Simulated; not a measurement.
# InP (F-43m) under uniaxial strain along [110]

Wanted: the shifts of the zone-centre modes of InP (F-43m) with strain.

Program: an electronic-structure code. Level of theory: DFT r2SCAN, scalar-relativistic, plane waves, PAW; PAW set soft_1. Results are calculated unless marked as measured.

Report form: the programs' logs are mostly left out.

The database entry behind the starting cell differs from later determinations by our own check (0.1 to 0.3 % short, probably kX units), so it need not match the best structure at ambient conditions.

In doubt: the program warns that the response may not be converged on this k-mesh (step 4), which bears on the force constants and all frequencies.

## 1. The starting structure

The structure is cubic, space group F-43m (No. 216). Conventional cell: a = 5.861 Å, b = 5.861 Å, c = 5.861 Å, α = 90.00°, β = 90.00°, γ = 90.00°. Nearest to P lie 4 In at 2.54 Å. In has 4 P at 2.54 Å nearest. Farther neighbours are not listed.

## 2. Bringing the structure to rest

Harmonic phonons are second derivatives at a point where the forces vanish, and they are wanted at zero stress, so atoms and cell are relaxed first.

The input, input.yaml:

```yaml
crystal:
  lattice:
    - [0.0, 2.9305, 2.9305]
    - [2.9305, 0.0, 2.9305]
    - [2.9305, 2.9305, 0.0]
  atoms:
    - { symbol: P, position: [0.75, 0.75, 0.75] }
    - { symbol: In, position: [0.0, 0.0, 0.0] }
kpoints:
  mp_grid: { grid: [8, 8, 8] }
hamiltonian:
  xc: r2scan
  pseudopotentials: { kind: paw, paw: { folder: soft_1 } }
scf:
  occupations: { method: gaussian, width: 0.02 }
output:
  forces: true
  stress: true
  eigenvalues: true
relax:
  adjacent_minimum: "off"
  f_tol: 0.005
  max_steps: 80
  cell: { stress_tol: 0.05 }
```

Started as:

```
$ dft run input.yaml --threads 4 --pin off --max-ram 10240MiB --backend cpu --events-out ev --progress --plain --runs-dir out
```

The job ended after 11 s (4 threads of Arm Neoverse N1, shared host; peak memory 0.48 GiB; 41 s of CPU time).

The steps of the relaxation:

| step | energy less that of the first step (eV) | largest force component (eV/Å) | pressure (GPa) | volume (Å³) |
| --- | --- | --- | --- | --- |
| 1 | 0.0000 | 0.0000 | 1.71 | 50.33 |
| 2 | -0.0059 | 0.0000 | -0.33 | 51.79 |
| 3 | -0.0062 | 0.0000 | -0.01 | 51.55 |
| 4* | -0.0063 | 0.0000 | -0.01 | 51.55 |

Relaxation steps marked * repeat the geometry before them on a plane-wave basis chosen anew for their cell, so energy and pressure can jump there.

Forces are held to the 24 operations that the run works with; a distortion that breaks them can't arise in this run.

```csv
"conventional cell, symmetrised",before,after,change
a (Å),5.861,5.908,+0.8 %
b (Å),5.861,5.908,+0.8 %
c (Å),5.861,5.908,+0.8 %
volume (Å³/atom),25.17,25.77,+2.4 %
```

The relaxed structure:

```xyz
2
Lattice="0.0000 2.9539 2.9539 2.9539 0.0000 2.9539 2.9539 2.9539 0.0000" Properties=species:S:1:pos:R:3 pbc="T T T"
P     4.4308    4.4308    4.4308
In    0.0000    0.0000    0.0000
```

Numbers from this step:

```yaml
pressure: -0.01278 GPa
gap_on_the_k_mesh: 1.022 eV
volume_per_atom: 25.77 Å³
```

In this step the volume went from 25.17 to 25.77 Å³/atom.

## 3. Tight relaxation

A first tight relaxation and response on 8×8×8 k points, not shown, drew a warning on the mesh, so the tight relaxation is repeated on 12×12×12 points.

input.yaml, the sections that differ from step 2:

```yaml
crystal:
  lattice:
    - [0.0, 2.9536702815, 2.9536702815]
    - [2.9536702815, 0.0, 2.9536702815]
    - [2.9536702815, 2.9536702815, 0.0]
  atoms:
    - { symbol: P, position: [0.75, 0.75, 0.75] }
    - { symbol: In, position: [0.0, 0.0, 0.0] }
kpoints:
  mp_grid: { grid: [12, 12, 12] }
scf:
  occupations: { method: fixed }
relax:
  adjacent_minimum: "off"
  f_tol: 0.001
  max_steps: 60
  cell: { stress_tol: 0.01 }
# hamiltonian, output: as in step 2
```

Wall time 13 s (4 threads); peak memory 0.54 GiB.

Little changed from the start: no atom moved by 0.005 Å and no cell edge by 0.1 %.

Numbers from this step:

| Property | Result |
| --- | --- |
| pressure | 0.009859 GPa |
| gap on the k-mesh | 1.023 eV |

The forces vanish by symmetry and the pressure is 0.010 GPa, within the tolerances set. The cell now holds 25.77 Å³/atom.

## 4. Zone-centre response at rest

The modes at rest are the reference of the series, and the response to a field gives the dielectric tensor and the Born charges.

input.yaml: that of step 3 with these lines changed.

```diff
@@ -16,9 +16,6 @@
 output:
-  forces: true
-  stress: true
   eigenvalues: true
-relax:
-  adjacent_minimum: "off"
-  f_tol: 0.001
-  max_steps: 60
-  cell: { stress_tol: 0.01 }
+phonons:
+  method: dfpt
+  dielectric: true
+  rigid_motions: translations
```

Run time: 3.5 min. Hardware: 4 threads; peak memory 1.9 GiB.

This step gave:

```
sum-rule residual before enforcement                    : 1.31e-4 eV/Å²
miss of the charge sum rule                             : 8.80e-5 e
estimated error of the dielectric tensor                : 0.02907
estimated error of the Born charges                     : 0.01372 e
point group                                             : -43m
highest optical mode at the zone centre (no LO-TO term) : 295.9 cm⁻¹
lowest optical zone-centre mode                         : 295.9 cm⁻¹
mean high-frequency dielectric constant                 : 9.739
largest Born charge (third of the trace)                : -2.579 e
mean static dielectric constant                         : 12.71
top of the zone-centre spectrum with the field          : 338.1 cm⁻¹
```

Without the LO-TO term. Patterns of degenerate modes are one choice out of their space. The modes at Γ (shares of kinetic energy by element, %):

| mode | frequency (cm⁻¹) | symmetry | P % | In % |
| --- | --- | --- | --- | --- |
| 1 | 0.0 | acoustic | 21 | 79 |
| 2 | 0.0 | acoustic | 21 | 79 |
| 3 | 0.0 | acoustic | 21 | 79 |
| 4 | 295.9 | T2 | 79 | 21 |
| 5 | 295.9 | T2 | 79 | 21 |
| 6 | 295.9 | T2 | 79 | 21 |

Displacements in mode 6 (295.9 cm⁻¹), the largest set to 1:
```
P1   0.00  1.00 -0.08
In2  0.00 -0.27  0.02
```

Optical modes at the zone centre, without and with the macroscopic field of the longitudinal modes; each column is sorted by frequency, so a row need not hold one and the same mode. Modes with and without the field, by row:

```
rank among optical modes  no field (cm⁻¹)  q along (1, 0, 0) (cm⁻¹)
                       1            295.9                     295.9
                       2            295.9                     295.9
                       3            295.9                     338.1
```

Born charge (rows field, columns displacement) (e), principal values of the symmetric part by kind of site:

```
atom  atoms with these values    low  middle   high   mean
  P1                        1  -2.58   -2.58  -2.58  -2.58
 In2                        1   2.58    2.58   2.58   2.58
```

In full for In2:

```
2.58 0.00 0.00
0.00 2.58 0.00
0.00 0.00 2.58
```

High-frequency dielectric tensor:

```
9.74 0.00 0.00
0.00 9.74 0.00
0.00 0.00 9.74
```

Static dielectric tensor (ions relaxed, fixed cell):

```
12.71  0.00  0.00
 0.00 12.71  0.00
 0.00  0.00 12.71
```

Transverse modes. Infrared lines, with heights relative to the strongest:

| position (cm⁻¹) | label | relative intensity |
| --- | --- | --- |
| 296 | T2 | 100 |

Before it was imposed, the acoustic sum rule was missed by 1.3e-4 eV/Å² and the charge sum rule by 8.8e-5 e. Small misses are needed for a sound result but don't prove that mesh and cutoff are converged. The lowest optical mode is real, 296 cm⁻¹.

The log warns of the k mesh: “the force constants stand on the 12×12×12 k-mesh, whose period is 11.37 times the interband length at k = (0.0000, 0.0000, 0.0000), direct gap 1.023 eV, under 14: take them and everything formed from them as unconverged”. So the frequencies of this run count as unconverged too.

## 5. Relaxation of a member: uniaxial strain of +4 % along [110]

The cell takes a uniaxial strain of +4 % along [110]. The strained length and the angles are held, while the rest of the cell and the atoms relax.

The input, input.yaml:

```yaml
crystal:
  lattice:
    - [0.0591578187, 3.0126592741, 2.9049340302]
    - [3.0126592741, 0.0591578187, 2.9049340302]
    - [3.0718170927, 3.0718170927, 0.0]
  atoms:
    - { symbol: P, position: [0.7524387968, 0.7524387968, 0.7475612032] }
    - { symbol: In, position: [-0.0024387968, -0.0024387968, 0.0024387968] }
  conventional_axes: [[0, 0, 1], [1, -1, 0], [1, 1, -1]]
kpoints:
  mp_grid: { grid: [12, 12, 12] }
hamiltonian:
  xc: r2scan
  pseudopotentials: { kind: paw, paw: { folder: soft_1 } }
scf:
  occupations: { method: gaussian, width: 0.02 }
output:
  forces: true
  stress: true
  eigenvalues: true
relax:
  adjacent_minimum: "off"
  f_tol: 0.001
  max_steps: 60
  cell: { stress_tol: 0.01, fix: [a, angles] }
```

Wall time 94 s (4 threads); peak memory 0.75 GiB.

Relaxation path:

| step | energy less that of the first step (eV) | largest force component (eV/Å) | pressure (GPa) | volume (Å³) |
| --- | --- | --- | --- | --- |
| 1 | 0.0000 | 0.0591 | -1.46 | 52.71 |
| 2 | -0.0007 | 0.0130 | -1.06 | 52.34 |
| 3 | -0.0007 | 0.0007 | -1.13 | 52.41 |
| 4* | -0.0007 | 0.0007 | -1.13 | 52.41 |

Relaxation steps marked * repeat the geometry before them on a plane-wave basis chosen anew for their cell, so energy and pressure can jump there.

The run keeps the 4 symmetry operations that it works with, so distortions that break them were not tested.

```csv
"conventional cell, symmetrised",before,after,change
a (Å),4.177,4.177,+0.0 %
b (Å),4.344,4.344,-0.0 %
c (Å),5.810,5.776,-0.6 %
volume (Å³/atom),26.36,26.20,-0.6 %
```

Final coordinates:

```xyz
2
Lattice="0.0590 3.0128 2.8879 3.0128 0.0590 2.8879 3.0718 3.0718 0.0000" Properties=species:S:1:pos:R:3 pbc="T T T"
P     4.6077    4.6077    4.3505
In    0.0000    0.0000   -0.0186
```

This step gave:

- pressure: -1.135 GPa
- gap on the k-mesh: 0.7848 eV
- volume per atom: 26.20 Å³

The largest force component left is 0.66 meV/Å.

## 6. Zone-centre modes of the member: uniaxial strain of +4 % along [110]

The zone-centre modes follow for uniaxial strain of +4 % along [110].

input.yaml, the sections that differ from step 5:

```yaml
crystal:
  lattice:
    - [0.0590236713, 3.0127934214, 2.887944271]
    - [3.0127934214, 0.0590236713, 2.887944271]
    - [3.0718170927, 3.0718170927, -1.0e-10]
  atoms:
    - { symbol: P, position: [0.7532183645, 0.7532183645, 0.7467816355] }
    - { symbol: In, position: [-0.0032183645, -0.0032183645, 0.0032183645] }
scf:
  occupations: { method: fixed }
output:
  eigenvalues: true
phonons:
  method: dfpt
# kpoints, hamiltonian: as in step 5
# relax: removed
```

Elapsed: 8 min, on 4 threads; peak memory 3 GiB.

Numbers from this step:

| Item | Value |
| --- | --- |
| sum-rule residual before enforcement | 2.63e-4 eV/Å² |
| point group | mm2 |
| highest optical mode at the zone centre (no LO-TO term) | 295.5 cm⁻¹ |
| lowest optical zone-centre mode | 283.2 cm⁻¹ |

Without the LO-TO term. Patterns of degenerate modes are one choice out of their space. Modes at Γ, with each element's share of the kinetic energy:

```
mode  frequency (cm⁻¹)  symmetry  P %  In %
   1               0.0  acoustic   21    79
   2               0.0  acoustic   21    79
   3               0.0  acoustic   21    79
   4             283.2        B2   79    21
   5             286.2        A1   79    21
   6             295.5        B1   79    21
```

Without the LO-TO term the lowest optical mode is real, 283 cm⁻¹, and the highest lies at 295.5 cm⁻¹.

## 7. Relaxation of a member: uniaxial strain of -4 % along [110]

The cell takes a uniaxial strain of -4 % along [110]. The strained length and the angles are held, while the rest of the cell and the atoms relax.

The input, input.yaml:

```yaml
crystal:
  lattice:
    - [-0.0598643625, 2.8953878328, 3.0004440523]
    - [2.8953878328, -0.0598643625, 3.0004440523]
    - [2.8355234703, 2.8355234703, 0.0]
  atoms:
    - { symbol: P, position: [0.747418735, 0.747418735, 0.752581265] }
    - { symbol: In, position: [0.002581265, 0.002581265, -0.002581265] }
  conventional_axes: [[0, 0, 1], [1, -1, 0], [1, 1, -1]]
kpoints:
  mp_grid: { grid: [12, 12, 12] }
hamiltonian:
  xc: r2scan
  pseudopotentials: { kind: paw, paw: { folder: soft_1 } }
scf:
  occupations: { method: gaussian, width: 0.02 }
output:
  forces: true
  stress: true
  eigenvalues: true
relax:
  adjacent_minimum: "off"
  f_tol: 0.001
  max_steps: 60
  cell: { stress_tol: 0.01, fix: [a, angles] }
```

Wall time 94 s (4 threads); peak memory 0.73 GiB; 6.2 min of CPU time.

Step by step:

| step | energy less that of the first step (eV) | largest force component (eV/Å) | pressure (GPa) | volume (Å³) |
| --- | --- | --- | --- | --- |
| 1 | 0.0000 | 0.0956 | 1.76 | 50.29 |
| 2 | -0.0010 | 0.0027 | 1.25 | 50.60 |
| 3 | -0.0010 | 0.0002 | 1.33 | 50.55 |
| 4* | -0.0010 | 0.0001 | 1.33 | 50.55 |

Relaxation steps marked * repeat the geometry before them on a plane-wave basis chosen anew for their cell, so energy and pressure can jump there.

The run keeps the 4 symmetry operations that it works with, so distortions that break them were not tested.

| conventional cell, symmetrised | before | after | change |
| --- | --- | --- | --- |
| a (Å) | 4.010 | 4.010 | +0.0 % |
| b (Å) | 4.179 | 4.180 | +0.0 % |
| c (Å) | 6.001 | 6.031 | +0.5 % |
| volume (Å³/atom) | 25.14 | 25.27 | +0.5 % |

Final coordinates:

```cif
data_structure
_symmetry_space_group_name_H-M 'P 1'
_symmetry_Int_Tables_number 1
_cell_length_a 4.1811
_cell_length_b 4.1811
_cell_length_c 4.0100
_cell_angle_alpha 61.345
_cell_angle_beta 61.345
_cell_angle_gamma 59.988
_cell_volume 50.55
loop_
_atom_site_label
_atom_site_type_symbol
_atom_site_fract_x
_atom_site_fract_y
_atom_site_fract_z
_atom_site_occupancy
P1 P 0.74653 0.74653 0.75347 1
In2 In 0.00347 0.00347 0.99653 1
```

This step gave:

| Property | Result |
| --- | --- |
| pressure | 1.328 GPa |
| gap on the k-mesh | 0.8594 eV |
| volume per atom | 25.27 Å³ |

The largest force component left is 0.14 meV/Å.

## 8. Zone-centre modes of the member: uniaxial strain of -4 % along [110]

The zone-centre modes follow for uniaxial strain of -4 % along [110].

input.yaml, the sections that differ from step 7:

```yaml
crystal:
  lattice:
    - [-0.0602228066, 2.8957462769, 3.0154141161]
    - [2.8957462769, -0.0602228066, 3.0154141161]
    - [2.8355234703, 2.8355234703, 0.0]
  atoms:
    - { symbol: P, position: [0.7465320953, 0.7465320953, 0.7534679047] }
    - { symbol: In, position: [0.0034679047, 0.0034679047, -0.0034679047] }
scf:
  occupations: { method: fixed }
output:
  eigenvalues: true
phonons:
  method: dfpt
# kpoints, hamiltonian: as in step 7
# relax: removed
```

The job ended after 7.6 min (4 threads; peak memory 2.9 GiB).

This step gave:

| Quantity | Value |
| --- | --- |
| sum-rule residual before enforcement | 2.55e-4 eV/Å² |
| highest optical mode at the zone centre (no LO-TO term) | 306.8 cm⁻¹ |
| lowest optical zone-centre mode | 298.2 cm⁻¹ |

Without the LO-TO term. Patterns of degenerate modes are one choice out of their space. The modes at Γ (shares of kinetic energy by element, %):

```
mode  frequency (cm⁻¹)  symmetry  P %  In %
   1               0.0  acoustic   21    79
   2               0.0  acoustic   21    79
   3               0.0  acoustic   21    79
   4             298.2        B2   79    21
   5             302.0        B1   79    21
   6             306.8        A1   79    21
```

Without the LO-TO term the lowest optical mode is real, 298 cm⁻¹, and the highest lies at 306.8 cm⁻¹.

For the highest optical mode at the zone centre (no LO-TO term), step 4 gave 296 cm⁻¹; this run, with strain -4 %, gives 307 cm⁻¹ (+4 %).

## 9. The series together

The members are set side by side, also those not shown above.

Stress is positive in compression; energies are extrapolated to zero smearing, and E0 is that at rest; the edges not held and the atoms are relaxed in each cell. State of the crystal along the series:

| strain (%) | stress along the axis (GPa) | free strain along [-110] (%) | free strain along [001] (%) | E - E0 (meV/atom) | gap on mesh (eV) |
| --- | --- | --- | --- | --- | --- |
| -4 | 3.982 | 0.07783 | 2.09 | 12.7 | 0.8594 |
| -3 | 2.933 | 0.05356 | 1.584 | 7.035 | 0.914 |
| -2 | 1.922 | 0.0344 | 1.066 | 3.082 | 0.9589 |
| -1 | 0.946 | 0.02122 | 0.5383 | 0.7613 | 0.9947 |
| 0 | 0.009859 | 0 | 0 | 0 | 1.023 |
| 1 | -0.9027 | -0.008325 | -0.5297 | 0.7229 | 0.9626 |
| 2 | -1.773 | -0.009584 | -1.085 | 2.858 | 0.9021 |
| 3 | -2.607 | -0.005716 | -1.65 | 6.333 | 0.8424 |
| 4 | -3.405 | 0.003368 | -2.225 | 11.07 | 0.7847 |

Without the LO-TO term; optical modes are counted from below at rest and tracked from member to member by their patterns, and modes that stay within 0.3 cm⁻¹ of each other stand once; labels, where given, are those at rest; the edges not held and the atoms are relaxed in each cell. Optical modes along the series:

```
strain (%)  optical mode 1 T2, moving along [110] (cm⁻¹)  optical mode 2 T2, moving along [001] (cm⁻¹)  optical mode 3 T2, moving along [-110] (cm⁻¹)
        -4                                           302                                         306.8                                          298.2
        -3                                         301.1                                           304                                          297.5
        -2                                         299.8                                         301.2                                          296.8
        -1                                         298.1                                         298.5                                          296.3
         0                                         295.9                                         295.9                                          295.9
         1                                         293.3                                         293.4                                          295.6
         2                                         290.4                                         290.9                                          295.5
         3                                           287                                         288.5                                          295.4
         4                                         283.2                                         286.2                                          295.5
```

Value and slope at zero strain of a cubic (a lower polynomial where under five rows exist) through the rows within 2 % of rest. Slopes at rest:

| mode | frequency (cm⁻¹) | shift per percent of strain (cm⁻¹) | shift per GPa of compressive stress (cm⁻¹) |
| --- | --- | --- | --- |
| optical mode 1 T2, moving along [110] | 295.9 | -2.36 | 2.55 |
| optical mode 2 T2, moving along [001] | 295.9 | -2.59 | 2.8 |
| optical mode 3 T2, moving along [-110] | 295.9 | -0.34 | 0.37 |

## 10. Summary of results

- members: 9
- highest optical mode at the zone centre (no LO-TO term), at rest: 295.9 cm⁻¹
- Young’s modulus along [110]: 92.5 GPa
- optical mode 1 T2, moving along [110], shift per percent: -2.36 cm⁻¹
- optical mode 2 T2, moving along [001], shift per percent: -2.59 cm⁻¹
- optical mode 3 T2, moving along [-110], shift per percent: -0.34 cm⁻¹

**Reading.** The stress changes by 0.92 GPa for each percent, a Young’s modulus of 92 GPa along [110]. For each percent the free edges respond with -0.02 % along [-110] and -0.53 % along [001]. The strain lowers the symmetry: the level at 295.9 cm⁻¹ splits, into 302.0, 306.8 and 298.2 cm⁻¹ at -4 %. The fastest shift in the table of slopes is -2.6 cm⁻¹ for each percent (optical mode 2 T2, moving along [001]), or 2.8 cm⁻¹ for each GPa of compressive stress. For small strain, the measured shift of a line that Raman or infrared light can see, divided by its slope, estimates the stress, if the state of stress is of this kind. For infrared-active modes these slopes hold for the transverse lines; longitudinal ones carry the field and shift otherwise. With the field response the log warns that the k mesh is coarse for the force constants too, so the frequencies are to be taken as unconverged. These are harmonic frequencies at zero temperature: anharmonic shifts, linewidths and thermal expansion are left out. The PAW files were made for PBE; the program adapts parts of them to the functional of the run, but their partial waves stay those of PBE, an approximation that was not tested in this session. Only the zone centre was solved, so an instability at another wavevector cannot show here.

[Logs are printed without paths, hosts, clocks, repeated set-up lines and the standing remarks that a program may print on its own settings, such as how far it seeks lower states.]

[Hosts, paths, dates, database ids (printed as entryN), source tags and the programs' standing remarks are cut or masked in the printed files.]
